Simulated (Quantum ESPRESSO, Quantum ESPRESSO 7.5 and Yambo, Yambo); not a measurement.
# MoS2 (2H monolayer): G0W0 with Yambo, start to end

How does a plane-wave GW calculation on MoS2 (2H monolayer) run from the first input to the gap?

Calculated with Quantum ESPRESSO 7.5 and Yambo 5.3.0; PBE and many-body steps on it, plane waves.

**The experiments to reproduce.**

- Gap 2.18 ± 0.005 eV: quasiparticle gap at K, A series, from Rydberg series fit; photocurrent spectroscopy with Keldysh exciton fit; 5 K; monolayer (hBN-encapsulated monolayer phototransistor) (“Excitons, trions and Rydberg states in monolayer MoS2 revealed by low temperature photocurrent spectroscopy”, 2020, arxiv:2004.02526).

- Gap 2.3 eV: quasiparticle (electronic) gap from STS, on graphene; scanning tunnelling spectroscopy; 77 K; monolayer on graphene (“Slow cooling and efficient extraction of C-exciton hot carriers in MoS2 monolayer”, 2017, pmc:5227064).

- Gap 1.832 eV: direct optical gap from PL peak (exciton emission); photoluminescence; monolayer (as-grown CVD monolayer on SiO2/Si) on SiO2/Si (“Spectral functions of CVD grown MoS2 monolayers after chemical transfer onto Au surface”, 2020, arxiv:2008.02548).

- Gap 1.879 eV: direct optical gap from PL peak, monolayer; photoluminescence, 532 nm excitation; monolayer (“Ultrasensitive MoS2 photodetector by serial nano-bridge multi-heterojunction”, 2019, pmc:6796006).

- Gap 2.44 eV: quasiparticle gap onset from absorbance critical point analysis; optical absorbance, critical point analysis; 300 K; monolayer (exfoliated monolayer on SiO2/Si) on SiO2 (“Impact of intrinsic and extrinsic imperfections on the electronic and optical properties of MoS2”, 2019, arxiv:1905.01242).

This is a selection; 32 further reports are not listed.

This is a report of a sequence of runs, with most program output left out.

### 1. The structure

The cell holds 3 atoms: 1 Mo and 2 S. Its edges and angles: a = 3.185 Å, b = 3.185 Å, c = 16.000 Å, α = 90.0°, β = 90.0°, γ = 120.0°. Vacuum lies along c.

The structure was relaxed with PBE. The runs that relaxed it are not among those shown.

### 2. Ground state

This step: Quantum ESPRESSO 7.5; DFT, PBE, plane waves, norm-conserving pseudopotentials.

The ground-state density comes first.

The input, pw.in:

```
&control
  calculation = 'scf'
  prefix = 'x'
  outdir = 'o'
  pseudo_dir = 'pseudo'
/
&system
  ibrav = 0
  nat = 3
  ntyp = 2
  ecutwfc = 72.0
  nbnd = 18
  force_symmorphic = .true.
/
&electrons
  conv_thr = 1e-10
  electron_maxstep = 80
  mixing_beta = 0.5
/
ATOMIC_SPECIES
  Mo 95.95 Mo.upf
  S 32.06 S.upf
CELL_PARAMETERS angstrom
  3.1851812601 -0.0000000000 0.0000000000
  -1.5925906300 2.7584478869 0.0000000000
  0.0000000000 0.0000000000 16.0000000000
ATOMIC_POSITIONS crystal
  Mo 0.3333333333 0.6666666667 0.5000000000
  S 0.6666666667 0.3333333333 0.5976880399
  S 0.6666666667 0.3333333333 0.4023119601
K_POINTS automatic
  12 12 1 0 0 0
```

On the command line:

```console
OMP_NUM_THREADS=1 mpirun -n 4 pw.x -nk 4 -in pw.in > pw.out
```

It took 16 s on 4 MPI ranks of Arm Neoverse V2, shared host; peak memory 0.45 GiB; 63 s of CPU time.

Numbers from this step:

```yaml
total_energy: -2515.6882 eV
gap: 1.657 eV
k_of_the_valence_top: 0, 0, 0
k_of_the_conduction_bottom: 0.3333, 0.3333, 0
least_direct_gap: 1.676 eV
```

The gap is indirect, with the least direct gap 0.018 eV higher.

### 3. Bands along the symmetry lines

Levels along a band path, at the cheap level, show where the edges lie and whether the meshes to come will hold them.

The input, pw.in:

```
&control
  calculation = 'bands'
  prefix = 'x'
  outdir = 'o'
  pseudo_dir = 'pseudo'
/
&system
  ibrav = 0
  nat = 3
  ntyp = 2
  ecutwfc = 72.0
  nbnd = 19
  force_symmorphic = .true.
/
&electrons
  conv_thr = 1e-9
  electron_maxstep = 80
  diago_full_acc = .true.
  diago_thr_init = 5e-6
/
ATOMIC_SPECIES
  Mo 95.95 Mo.upf
  S 32.06 S.upf
CELL_PARAMETERS angstrom
  3.1851812601 -0.0000000000 0.0000000000
  -1.5925906300 2.7584478869 0.0000000000
  0.0000000000 0.0000000000 16.0000000000
ATOMIC_POSITIONS crystal
  Mo 0.3333333333 0.6666666667 0.5000000000
  S 0.6666666667 0.3333333333 0.5976880399
  S 0.6666666667 0.3333333333 0.4023119601
K_POINTS crystal
  25
  0.00000000 0.00000000 0.00000000 1
  0.06250000 0.00000000 0.00000000 1
  0.12500000 0.00000000 0.00000000 1
  0.18750000 0.00000000 0.00000000 1
  0.25000000 0.00000000 0.00000000 1
  0.31250000 0.00000000 0.00000000 1
  0.37500000 0.00000000 0.00000000 1
  0.43750000 0.00000000 0.00000000 1
  0.50000000 0.00000000 0.00000000 1
  0.47916667 0.04166667 0.00000000 1
  0.45833333 0.08333333 0.00000000 1
  0.43750000 0.12500000 0.00000000 1
  0.41666666 0.16666666 0.00000000 1
  0.39583333 0.20833333 0.00000000 1
  0.37500000 0.25000000 0.00000000 1
  0.35416666 0.29166666 0.00000000 1
  0.33333333 0.33333333 0.00000000 1
  0.29166666 0.29166666 0.00000000 1
  0.25000000 0.25000000 0.00000000 1
  0.20833333 0.20833333 0.00000000 1
  0.16666666 0.16666666 0.00000000 1
  0.12500000 0.12500000 0.00000000 1
  0.08333333 0.08333333 0.00000000 1
  0.04166667 0.04166667 0.00000000 1
  0.00000000 0.00000000 0.00000000 1
```

Elapsed: 7.5 s, on 4 MPI ranks; peak memory 0.35 GiB.

This step gave:

```yaml
gap: 1.657 eV
k_of_the_valence_top: 0, 0, 0
k_of_the_conduction_bottom: 0.3333, 0.3333, 0
least_direct_gap: 1.676 eV
```

The gap is 1.657 eV, as in the run before at this level.

Electronic bands along the path, in eV, zero at the top of the highest filled band:

| point | band 10 | band 11 | band 12 | band 13 | band 14 | band 15 | band 16 | band 17 |
| --- | --- | --- | --- | --- | --- | --- | --- | --- |
| Γ | -1.76 | -1.50 | -1.50 | 0.00 | 2.75 | 2.75 | 3.00 | 3.00 |
| halfway | -2.48 | -1.79 | -1.32 | -0.72 | 2.17 | 2.35 | 2.89 | 3.76 |
| M | -3.16 | -1.86 | -0.98 | -0.63 | 2.23 | 2.74 | 3.86 | 4.29 |
| halfway | -3.12 | -2.35 | -1.88 | -0.32 | 2.12 | 3.02 | 3.49 | 4.37 |
| K | -3.55 | -2.86 | -2.15 | -0.02 | 1.66 | 3.06 | 3.53 | 4.84 |
| halfway | -3.17 | -1.97 | -1.04 | -0.78 | 1.93 | 2.47 | 2.66 | 4.15 |
| Γ | -1.76 | -1.50 | -1.50 | 0.00 | 2.75 | 2.75 | 3.00 | 3.00 |

### 4. Empty states on the mesh, 9×9×1 mesh, 199 bands

The sums over transitions need many empty states on a uniform mesh; this step solves for them.

The input, pw.in:

```
&control
  calculation = 'nscf'
  prefix = 'x'
  outdir = 'o'
  pseudo_dir = 'pseudo'
/
&system
  ibrav = 0
  nat = 3
  ntyp = 2
  ecutwfc = 72.0
  nbnd = 199
  force_symmorphic = .true.
/
&electrons
  conv_thr = 1e-9
  electron_maxstep = 80
  diago_full_acc = .true.
  diago_thr_init = 5e-6
/
ATOMIC_SPECIES
  Mo 95.95 Mo.upf
  S 32.06 S.upf
CELL_PARAMETERS angstrom
  3.1851812601 -0.0000000000 0.0000000000
  -1.5925906300 2.7584478869 0.0000000000
  0.0000000000 0.0000000000 16.0000000000
ATOMIC_POSITIONS crystal
  Mo 0.3333333333 0.6666666667 0.5000000000
  S 0.6666666667 0.3333333333 0.5976880399
  S 0.6666666667 0.3333333333 0.4023119601
K_POINTS automatic
  9 9 1 0 0 0
```

Elapsed: 55 s, on 4 MPI ranks; peak memory 0.91 GiB.

This step gave:

- gap: 1.657 eV
- k of the valence top: 0, 0, 0
- k of the conduction bottom: 0.3333, 0.3333, 0
- least direct gap: 1.676 eV
- k points computed: 12
- lowest point of the top converged band, above the valence top: 66.8625 eV

On this mesh the gap is 1.657 eV.

### 5. Conversion and set-up

This step: Yambo 5.3.0; conversion and set-up on PBE, plane waves, norm-conserving pseudopotentials.

The states are converted to the many-body program's format and the q mesh is built.

On the command line:

```console
(cd o/x.save; p2y > p2y.log; mv SAVE ../..); yambo > setup.log
```

### 6. Screening and self-energy, 9×9×1 mesh, 199 bands, screening to 163.3 eV

Now the one-shot GW correction: screening in the RPA, then the self-energy of the levels asked for.

This step: G0W0 on PBE, plane waves, norm-conserving pseudopotentials.

The input, gw3.in:

```
HF_and_locXC
gw0
dyson
ppa
em1d
rim_cut
rim_w
RandQpts= 3000000
RandGvec= 100 RL
CUTGeo= "slab z"
RandGvecW= 9 RL
EXXRLvcs= 72 Ry
VXCRLvcs= 288 Ry
Chimod= "HARTREE"
% BndsRnXp
 1 | 199 |
%
NGsBlkXp= 12 Ry
% LongDrXp
 1 | 1 | 0 |
%
% GbndRnge
 1 | 199 |
%
DysSolver= "n"
ExtendOut
PPAPntXp= 27.21138 eV
% QPkrange
 1 | 1 | 12 | 15 |
 12 | 12 | 12 | 15 |
%
```

On the command line:

```console
OMP_NUM_THREADS=1 mpirun -n 4 yambo -F gw3.in -J gw3 -C gw3 > gw3.log
```

This step gave:

- G0W0 gap on the points computed: 2.587 eV
- starting gap on the mesh: 1.657 eV
- k of the valence top: 0.3333, 0.3333, 0
- k of the conduction bottom: 0.3333, 0.3333, 0
- least direct G0W0 gap on the computed points: 2.587 eV
- Z at the valence top: 0.7482
- Z at the conduction bottom: 0.7440

The gap on the mesh goes from 1.66 eV to 2.59 eV, a correction of +0.93 eV.

Limits: finite bands, cutoff and mesh; no spin-orbit coupling. v1 is the top filled band, c1 the lowest empty one. The levels before and after the correction (eV, zero at the valence-band top of each column):

|  | conduction bottom | valence top |
| --- | --- | --- |
| Kohn-Sham | 1.66 | 0.00 |
| G0W0 | 2.59 | 0.00 |

|  | level | energy (eV) |
| --- | --- | --- |
| Kohn-Sham | (0.333 0.333 0) v2 | -2.145 |
| Kohn-Sham | (0.333 0.333 0) v1 | -0.018 |
| Kohn-Sham | (0.333 0.333 0) c1 | 1.657 |
| Kohn-Sham | (0.333 0.333 0) c2 | 3.058 |
| G0W0 | (0.333 0.333 0) v2 | -2.617 |
| G0W0 | (0.333 0.333 0) v1 | 0.000 |
| G0W0 | (0.333 0.333 0) c1 | 2.587 |
| G0W0 | (0.333 0.333 0) c2 | 3.940 |

### 7. Where the time went

Times are wall times on the hardware named with each run, good to a factor of about two.

| step | time | memory (GiB) |
| --- | --- | --- |
| ground state | 16 s | 0.45 |
| bands along the symmetry lines | 7.5 s | 0.35 |
| empty states on the mesh | 55 s | 0.91 |

### 8. Summary of results

| Property | Result |
| --- | --- |
| PBE gap | 1.66 eV, indirect (only 18 meV under the direct gap) |
| G0W0 gap on the mesh | 2.59 eV |
| GW settings | 9×9×1 mesh, 199 bands, screening to 163.3 eV, Godby-Needs plasmon pole |
| known limits | not at the basis limit; no spin-orbit coupling |

**Reading.** G0W0 moves the gap on the mesh from 1.66 eV to 2.59 eV (+0.93 eV), with Z of 0.75 and 0.74 at the edges. Only 2 of the mesh's irreducible points were corrected, so a valley elsewhere could overtake. The dearest step here is «screening and self-energy». Against experiment, by G0W0@PBE: the gap of 2.59 eV lies +0.41 eV from the measured 2.18 ± 0.005 eV (electronic, 5 K, hBN-encapsulated, 2020); the gap of 2.59 eV lies +0.29 eV from the measured 2.3 eV (electronic, 77 K, on graphene, 2017); the direct gap of 2.59 eV lies +0.76 eV from the measured 1.832 eV (exciton, on SiO2/Si, 2020); the direct gap of 2.59 eV lies +0.71 eV from the measured 1.879 eV (exciton, 2019); the gap of 2.59 eV lies +0.15 eV from the measured 2.44 eV (electronic, 300 K, on SiO2, 2019). An exciton line or allowed optical edge lies below the quasiparticle gap by the binding energy; a forbidden edge can push the onset above it. The computed sheet is free-standing; a substrate or cover screens it further and lowers both gap and binding, while the exciton line moves little. The calculation has static nuclei and no excitons; a measured gap holds zero-point and thermal motion, which mostly lowers it. Bands and cutoff are finite, so the gap is not at the basis limit. The miss can reach some tenths of an eV and take either sign; the mesh is an error of its own. In the G0W0 run levels were corrected at 2 k points alone, so a gap called «on the mesh» is the least over those, and an edge elsewhere would be missed. The many-body steps are scalar-relativistic: spin-orbit coupling is not in them.

[Paths, hosts, dates, memory and timing lines, banners, echoed tables and standing remarks are left out of the program output.]

[Logs are printed without paths, hosts, clocks, repeated set-up lines and the standing remarks that a program may print on its own settings, such as how far it seeks lower states.]

[Runs of the session that timed out or met a known fault of the program may be left out.]

[Hosts, paths, dates, database ids (printed as entryN), source tags and the programs' standing remarks are cut or masked in the printed files.]
